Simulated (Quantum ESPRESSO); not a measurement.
# Bands by layer and vacuum level of monolayer T-MgBr2, part 3 of 4

Wanted: the bands by layer, the work function or ionisation potential, and valence spectra of monolayer T-MgBr2.

Quantum ESPRESSO 7.5; DFT, PBEsol, plane waves, ultrasoft GBRV pseudopotentials, scalar-relativistic.

So far, gap on the k-mesh (eV): step 2 (relaxation) 4.85.

## (5) Bands by layer

The bands are solved at chosen points on the fixed potential, and their plane-wave coefficients give each state's share by layer.

bands.in reads:

```
&control
  calculation = 'bands'
  prefix = 'pes'
  outdir = './tmp'
  pseudo_dir = './pp'
  verbosity = 'high'
/
&system
  ibrav = 0
  nat = 3
  ntyp = 2
  ecutwfc = 40.0
  ecutrho = 200.0
  occupations = 'smearing'
  nbnd = 20
  smearing = 'fd'
  degauss = 0.00147
/
&electrons
  conv_thr = 1.8e-08
  mixing_beta = 0.3
  electron_maxstep = 120
  mixing_mode = 'local-TF'
  diago_full_acc = .true.
/
ATOMIC_SPECIES
Br 79.9040 br_pbesol_v1.4.uspp.F.UPF
Mg 24.3050 mg_pbesol_v1.4.uspp.F.UPF
CELL_PARAMETERS angstrom
 3.810000230 0.000000000 0.000000000
 -1.905000110 3.299555450 0.000000000
 0.000000000 0.000000000 18.130000380
ATOMIC_POSITIONS crystal
Br 0.333333330 0.666666670 0.582741310
Mg 0.000000000 0.000000000 0.500000000
Br 0.666666670 0.333333330 0.417258690
K_POINTS crystal
48
 0.33333333 0.33333333 0.00000000 1
 0.31666667 0.31666667 0.00000000 1
 0.30000000 0.30000000 0.00000000 1
 0.28333333 0.28333333 0.00000000 1
 0.26666667 0.26666667 0.00000000 1
 0.25000000 0.25000000 0.00000000 1
 ! [... 40 more points ...]
 0.36666667 0.26666667 0.00000000 1
 0.35000000 0.30000000 0.00000000 1
```

On the command line:

```sh
OMP_NUM_THREADS=1 mpirun -n 4 pw.x -nk 4 -in bands.in > bands.out
```

The log of the run:

```text
[banner, memory and clock lines left out]
Program PWSCF v.7.5 starts

          URL

     Atomic positions and unit cell read from directory:
     ./tmp/pes.save/

     Message from routine setup:
     using ibrav=0 with symmetry is DISCOURAGED, use correct ibrav instead

     G-vector sticks info

     bravais-lattice index     =            0
     lattice parameter (alat)  =       7.1999  a.u.
     unit-cell volume          =    1538.0656 (a.u.)^3
     number of atoms/cell      =            3
     number of atomic types    =            2
     number of electrons       =        24.00
     number of Kohn-Sham states=           20
     kinetic-energy cutoff     =      40.0000  Ry
     charge density cutoff     =     200.0000  Ry
     Exchange-correlation= SLA  PW   PSX  PSC
                           (   1   4  10   8   0   0   0)

     celldm(1)=   7.199857  celldm(2)=   0.000000  celldm(3)=   0.000000
     celldm(4)=   0.000000  celldm(5)=   0.000000  celldm(6)=   0.000000

     crystal axes: (cart. coord. in units of alat)
               a(1) = (   1.000000   0.000000   0.000000 )
               a(2) = (  -0.500000   0.866025   0.000000 )
               a(3) = (   0.000000   0.000000   4.758530 )

     reciprocal axes: (cart. coord. in units 2 pi/alat)
               b(1) = (  1.000000  0.577351 -0.000000 )
               b(2) = (  0.000000  1.154701  0.000000 )
               b(3) = (  0.000000 -0.000000  0.210149 )

     PseudoPot. # 1 for Br read from file:
     ./pp/br_pbesol_v1.4.uspp.F.UPF
     Pseudo is Ultrasoft + core correction, Zval =  7.0
     Generated by new atomic code, or converted to UPF format
     Using radial grid of  879 points,  6 beta functions with:
                l(1) =   0
                l(2) =   0
                l(3) =   1
                l(4) =   1
                l(5) =   2
                l(6) =   2
     Q(r) pseudized with  8 coefficients,  rinner =    1.200   1.200   1.200
                                                       1.200   1.200

     PseudoPot. # 2 for Mg read from file:
     ./pp/mg_pbesol_v1.4.uspp.F.UPF
     Pseudo is Ultrasoft, Zval = 10.0
     Generated by new atomic code, or converted to UPF format
     Using radial grid of  821 points,  7 beta functions with:
                l(1) =   0
                l(2) =   0
                l(3) =   0
                l(4) =   1
                l(5) =   1
                l(6) =   2
                l(7) =   2
     Q(r) pseudized with  8 coefficients,  rinner =    1.200   1.200   1.200
                                                       1.200   1.200

     atomic species   valence    mass     pseudopotential
     Br                7.00    79.90400     Br( 1.00)
     Mg               10.00    24.30500     Mg( 1.00)

     12 Sym. Ops., with inversion, found

                                    s                        frac. trans.

      isym =  1     identity

 cryst.   s( 1) = (     1          0          0      )
                  (     0          1          0      )
                  (     0          0          1      )

 cart.    s( 1) = (  1.0000000  0.0000000  0.0000000 )
                  (  0.0000000  1.0000000  0.0000000 )
                  (  0.0000000  0.0000000  1.0000000 )

      isym =  2     180 deg rotation - cart. axis [1,0,0]

 cryst.   s( 2) = (     1          0          0      )
                  (    -1         -1          0      )
                  (     0          0         -1      )

 cart.    s( 2) = (  1.0000000 -0.0000000  0.0000000 )
                  (  0.0000000 -1.0000000  0.0000000 )
                  (  0.0000000  0.0000000 -1.0000000 )

      isym =  3     120 deg rotation - cryst. axis [0,0,1]

 cryst.   s( 3) = (     0          1          0      )
                  (    -1         -1          0      )
                  (     0          0          1      )

 cart.    s( 3) = ( -0.5000000 -0.8660258  0.0000000 )
                  (  0.8660250 -0.5000000  0.0000000 )
                  (  0.0000000  0.0000000  1.0000000 )

      isym =  4     120 deg rotation - cryst. axis [0,0,-1]

 cryst.   s( 4) = (    -1         -1          0      )
                  (     1          0          0      )
                  (     0          0          1      )

 cart.    s( 4) = ( -0.5000000  0.8660258  0.0000000 )
                  ( -0.8660250 -0.5000000  0.0000000 )
                  (  0.0000000  0.0000000  1.0000000 )

      isym =  5     180 deg rotation - cryst. axis [0,1,0]

 cryst.   s( 5) = (    -1         -1          0      )
[...]
cart.    s( 5) = ( -0.5000000 -0.8660258  0.0000000 )
[...]
isym =  6     180 deg rotation - cryst. axis [1,1,0]

 cryst.   s( 6) = (     0          1          0      )
[...]
cart.    s( 6) = ( -0.5000000  0.8660258  0.0000000 )
[...]
isym =  7     inversion

 cryst.   s( 7) = (    -1          0          0      )
[...]
cart.    s( 7) = ( -1.0000000 -0.0000000  0.0000000 )
[...]
isym =  8     inv. 180 deg rotation - cart. axis [1,0,0]

 cryst.   s( 8) = (    -1          0          0      )
[...]
cart.    s( 8) = ( -1.0000000  0.0000000  0.0000000 )
[...]
isym =  9     inv. 120 deg rotation - cryst. axis [0,0,1]

 cryst.   s( 9) = (     0         -1          0      )
[...]
cart.    s( 9) = (  0.5000000  0.8660258  0.0000000 )
[...]
isym = 10     inv. 120 deg rotation - cryst. axis [0,0,-1]

 cryst.   s(10) = (     1          1          0      )
[...]
cart.    s(10) = (  0.5000000 -0.8660258  0.0000000 )
[...]
isym = 11     inv. 180 deg rotation - cryst. axis [0,1,0]

 cryst.   s(11) = (     1          1          0      )
                  (     0         -1          0      )
                  (     0          0          1      )

 cart.    s(11) = (  0.5000000  0.8660258  0.0000000 )
                  (  0.8660250 -0.5000000  0.0000000 )
                  (  0.0000000  0.0000000  1.0000000 )

      isym = 12     inv. 180 deg rotation - cryst. axis [1,1,0]

 cryst.   s(12) = (     0         -1          0      )
                  (    -1          0          0      )
                  (     0          0          1      )

 cart.    s(12) = (  0.5000000 -0.8660258  0.0000000 )
                  ( -0.8660250 -0.5000000  0.0000000 )
                  (  0.0000000  0.0000000  1.0000000 )

   Cartesian axes

     site n.     atom                  positions (alat units)
         1        Br     tau(   1) = (  -0.0000000   0.5773500   2.7729920  )
[...]
k(    9) = (   0.2000000   0.3464103   0.0000000), wk =   0.0416667
        k(   10) = (   0.1833333   0.3175428   0.0000000), wk =   0.0416667
        k(   11) = (   0.1666667   0.2886753   0.0000000), wk =   0.0416667
        k(   12) = (   0.1500000   0.2598077   0.0000000), wk =   0.0416667
        k(   13) = (   0.1333333   0.2309402   0.0000000), wk =   0.0416667
        k(   14) = (   0.1166667   0.2020727   0.0000000), wk =   0.0416667
        k(   15) = (   0.1000000   0.1732052   0.0000000), wk =   0.0416667
        k(   16) = (   0.0833333   0.1443376   0.0000000), wk =   0.0416667
[...]
cryst. coord.
[...]
k(   41) = (   0.4666667   0.0666667   0.0000000), wk =   0.0416667
        k(   42) = (   0.4500000   0.1000000   0.0000000), wk =   0.0416667
        k(   43) = (   0.4333333   0.1333333   0.0000000), wk =   0.0416667
        k(   44) = (   0.4166667   0.1666667   0.0000000), wk =   0.0416667
        k(   45) = (   0.4000000   0.2000000   0.0000000), wk =   0.0416667
        k(   46) = (   0.3833333   0.2333333   0.0000000), wk =   0.0416667
        k(   47) = (   0.3666667   0.2666667   0.0000000), wk =   0.0416667
        k(   48) = (   0.3500000   0.3000000   0.0000000), wk =   0.0416667

     Dense  grid:    73403 G-vectors     FFT dimensions: (  36,  36, 160)

     Smooth grid:    52667 G-vectors     FFT dimensions: (  30,  30, 144)

     Dynamical RAM for                 wfc:       2.01 MB

     Dynamical RAM for     wfc (w. buffer):       2.01 MB

     Dynamical RAM for           str. fact:       2.24 MB

     Dynamical RAM for           local pot:       0.00 MB

     Dynamical RAM for          nlocal pot:       5.51 MB

     Dynamical RAM for                qrad:       3.03 MB

     Dynamical RAM for          rho,v,vnew:       8.11 MB

     Dynamical RAM for           G-vectors:       4.60 MB

     Dynamical RAM for          h,s,v(r/c):       0.07 MB

     Dynamical RAM for          <psi|beta>:       0.02 MB

     Dynamical RAM for                 psi:       4.01 MB

     Dynamical RAM for                hpsi:       4.01 MB

     Dynamical RAM for                spsi:       4.01 MB

     Dynamical RAM for      wfcinit/wfcrot:       4.02 MB

     Dynamical RAM for           addusdens:      58.80 MB

     The potential is recalculated from file :
     ./tmp/pes.save/charge-density

     negative rho (up, down):  7.942E-05 0.000E+00
     Starting wfcs are   13 randomized atomic wfcs +    7 random wfcs

     Band Structure Calculation
     Davidson diagonalization with overlap

     Computing kpt #:     1  of    12 on this pool

     Computing kpt #:     2  of    12 on this pool

     Computing kpt #:     3  of    12 on this pool

     Computing kpt #:     4  of    12 on this pool

     Computing kpt #:     5  of    12 on this pool

     Computing kpt #:     6  of    12 on this pool
     c_bands:  1 eigenvalues not converged

     Computing kpt #:     7  of    12 on this pool

     Computing kpt #:     8  of    12 on this pool

     Computing kpt #:     9  of    12 on this pool

     Computing kpt #:    10  of    12 on this pool

     Computing kpt #:    11  of    12 on this pool

     Computing kpt #:    12  of    12 on this pool
     c_bands:  1 eigenvalues not converged

     ethr =  7.50E-11,  avg # of iterations = 95.9

     End of band structure calculation

          k = 0.3333 0.5774 0.0000 (  6567 PWs)   bands (ev):

   -77.7108 -44.6693 -44.6693 -44.6678 -16.8657 -16.8657  -6.9046  -6.3770
    -6.3770  -5.7373  -4.6064  -4.6064   2.5083   4.1742   4.1742   5.6115
     6.0761   6.0761   6.1788   6.5595

          k = 0.3167 0.5485 0.0000 (  6583 PWs)   bands (ev):

   -77.7108 -44.6694 -44.6691 -44.6678 -16.8833 -16.8522  -6.9233  -6.3906
    -6.3443  -5.7068  -4.6553  -4.5593   2.5043   4.1226   4.2126   5.5445
     5.9611   6.0805   6.2082   6.5706

          k = 0.3000 0.5196 0.0000 (  6581 PWs)   bands (ev):

   -77.7108 -44.6695 -44.6689 -44.6678 -16.9067 -16.8419  -6.9598  -6.4223
    -6.2619  -5.6269  -4.7091  -4.5109   2.4988   4.0409   4.2547   5.4248
     5.7962   5.9912   6.2025   6.5455

          k = 0.2833 0.4907 0.0000 (  6567 PWs)   bands (ev):

   -77.7108 -44.6696 -44.6687 -44.6678 -16.9361 -16.8354  -6.9902  -6.4517
    -6.1558  -5.5163  -4.7642  -4.4636   2.4991   3.9452   4.2814   5.2942
     5.6309   5.8516   6.1129   6.4609

          k = 0.2667 0.4619 0.0000 (  6563 PWs)   bands (ev):

   -77.7108 -44.6697 -44.6685 -44.6678 -16.9716 -16.8333  -7.0030  -6.4653
    -6.0421  -5.3880  -4.8155  -4.4191   2.5084   3.8482   4.2754   5.1492
     5.4763   5.7303   5.9413   6.3085

          k = 0.2500 0.4330 0.0000 (  6559 PWs)   bands (ev):

   -77.7108 -44.6696 -44.6684 -44.6678 -17.0128 -16.8359  -6.9943  -6.4557
    -5.9312  -5.2498  -4.8563  -4.3789   2.5271   3.7586   4.2230   4.9974
     5.3325   5.6345   5.7271   6.1096

          k = 0.2333 0.4041 0.0000 (  6557 PWs)   bands (ev):

   -77.7108 -44.6696 -44.6682 -44.6679 -17.0591 -16.8430  -6.9651  -6.4192
    -5.8307  -5.1069  -4.8784  -4.3441   2.5535   3.6814   4.1141   4.8722
     5.1887   5.5054   5.5079   5.9080

          k = 0.2167 0.3753 0.0000 (  6565 PWs)   bands (ev):

   -77.7108 -44.6695 -44.6680 -44.6679 -17.1097 -16.8547  -6.9195  -6.3546
    -5.7451  -4.9632  -4.8745  -4.3154   2.5837   3.6186   3.9519   4.7922
     5.0204   5.3067   5.3369   5.7379

          k = 0.2000 0.3464 0.0000 (  6537 PWs)   bands (ev):

[...]
4.8105   5.1454   5.1858   5.6222

          k = 0.1833 0.3175 0.0000 (  6555 PWs)   bands (ev):

[...]
4.6149   5.0121   5.1267   5.5675

          k = 0.1667 0.2887 0.0000 (  6559 PWs)   bands (ev):

[...]
4.4529   4.9064   5.1515   5.5631

          k = 0.1500 0.2598 0.0000 (  6573 PWs)   bands (ev):

[...]
4.2831   4.8388   5.1798   5.5913

          k = 0.1333 0.2309 0.0000 (  6573 PWs)   bands (ev):

[...]
4.1347   4.8187   5.1356   5.6340

          k = 0.1167 0.2021 0.0000 (  6571 PWs)   bands (ev):

[...]
4.0329   4.8471   5.0366   5.6708

          k = 0.1000 0.1732 0.0000 (  6571 PWs)   bands (ev):

[...]
4.0035   4.9151   4.9333   5.6512

          k = 0.0833 0.1443 0.0000 (  6593 PWs)   bands (ev):

[...]
4.0437   4.8553   5.0041   5.5098

[...]
k = 0.4667 0.3464 0.0000 (  6594 PWs)   bands (ev):

[...]
5.4248   6.1941   6.2777   6.6755

          k = 0.4500 0.3753 0.0000 (  6572 PWs)   bands (ev):

[...]
5.2044   6.2485   6.3187   6.7836

          k = 0.4333 0.4041 0.0000 (  6584 PWs)   bands (ev):

[...]
4.9912   6.2915   6.3677   6.8075

          k = 0.4167 0.4330 0.0000 (  6588 PWs)   bands (ev):

[...]
5.0583   6.3175   6.4095   6.7807

          k = 0.4000 0.4619 0.0000 (  6574 PWs)   bands (ev):

   -77.7108 -44.6699 -44.6685 -44.6678 -16.9348 -16.8409  -7.1346  -6.5803
    -5.9008  -5.3938  -4.7068  -4.4931   2.2952   3.8216   4.0784   4.7520
     5.2488   6.3128   6.4163   6.7632

          k = 0.3833 0.4907 0.0000 (  6598 PWs)   bands (ev):

   -77.7108 -44.6697 -44.6687 -44.6678 -16.9171 -16.8418  -7.0598  -6.5128
    -6.0767  -5.5099  -4.7064  -4.5076   2.4016   4.0033   4.1669   4.8977
     5.4840   6.2650   6.3732   6.7497

          k = 0.3667 0.5196 0.0000 (  6583 PWs)   bands (ev):

   -77.7108 -44.6696 -44.6689 -44.6678 -16.8990 -16.8457  -6.9860  -6.4478
    -6.2279  -5.6221  -4.6846  -4.5315   2.4681   4.1238   4.1615   5.2014
     5.7409   6.1783   6.3045   6.6930

          k = 0.3500 0.5485 0.0000 (  6583 PWs)   bands (ev):

   -77.7108 -44.6694 -44.6691 -44.6678 -16.8816 -16.8534  -6.9274  -6.3975
    -6.3359  -5.7058  -4.6494  -4.5647   2.5003   4.1554   4.1789   5.4945
     5.9702   6.0902   6.2342   6.6009

     XML data file, pseudopotentials, collected wavefunctions

                                        0.00s GPU  (    1269 calls)
```

The job ended after 44 s (4 MPI ranks of Intel Xeon at 2.70GHz, shared host; 2.9 min of CPU time).

A(k,E), total over k along the path and E. Zero: valence-band maximum.

Ten even steps from '0' (0.01 eV⁻¹) to '9' (5.14 eV⁻¹), each cell a mean:
```
444432253322222333320000002554
000124567554445553222222343000
111122211211211233322233210011
111100122022222012221000012211
000000001210001210002222220000
000000000012222000000000000000
000000000000000000000000000000
000000000000000000000000000000
000000000000000000000000000000
000000000000000000000000000000
000000000000000000000000000000
000000000000000000000000000000
000000000000000000000000000000
000000000123432110000000000000
222333577899999966555554443322
333455323431012344433445433333
223222343000000022222222244322
433333210000000001210000001334
443332222222222222233322223344
111110000000000000012232332211
000000000000000000000000000000
000000000000000000000000000000
```
Columns: k along the path (Å⁻¹) from 0 to 2.60; rows upwards: E (eV) from -4.74 to 8.17.

A(k,E), top over k along the path and E. Zero: valence-band maximum.

Ten even steps from '_' (0.00 eV⁻¹) to '@' (1.65 eV⁻¹), each cell a mean:
```
----------....::..................::--::____________::==----
______..::==++****====------======--::..::::::::::--::______
..................::..........::::::::::::::::::::..______..
......________....__::::::::::__..::::..____________........
__________________::..________::..______............________
____________________..::::::..______________________________
____________________________________________________________
____________________________________________________________
____________________________________________________________
____________________________________________________________
____________________________________________________________
____________________________________________________________
____________________________________________________________
__________________..::--====::::..__________________________
::::::::::--++##%%%%@@@@@@@@@@@@****++++++++++======--::::::
------==++++--::--==--..__..::--==++==------======----------
::----::::::--==::______________::::::::::::::..::====----::
------::::::::..__________________..::..______________::----
==------::::::::::::::........::::::::::::::::::::::::::--==
..........______________________________..::::::::::::::....
____________________________________________________________
____________________________________________________________
```
Columns: k along the path (Å⁻¹) from 0 to 2.60; rows upwards: E (eV) from -4.74 to 8.17.

(Continued in part 4 of 4.)

[Logs are printed without paths, hosts, clocks, repeated set-up lines and the standing remarks that a program may print on its own settings, such as how far it seeks lower states.]

[Hosts, paths, dates, database ids (printed as entryN), source tags and the programs' standing remarks are cut or masked in the printed files.]

[Maps of the electrostatic potential energy from the unnamed code leave out the sawtooth potential of an applied field or a dipole correction, so their vacuum need not be flat; work functions include it.]
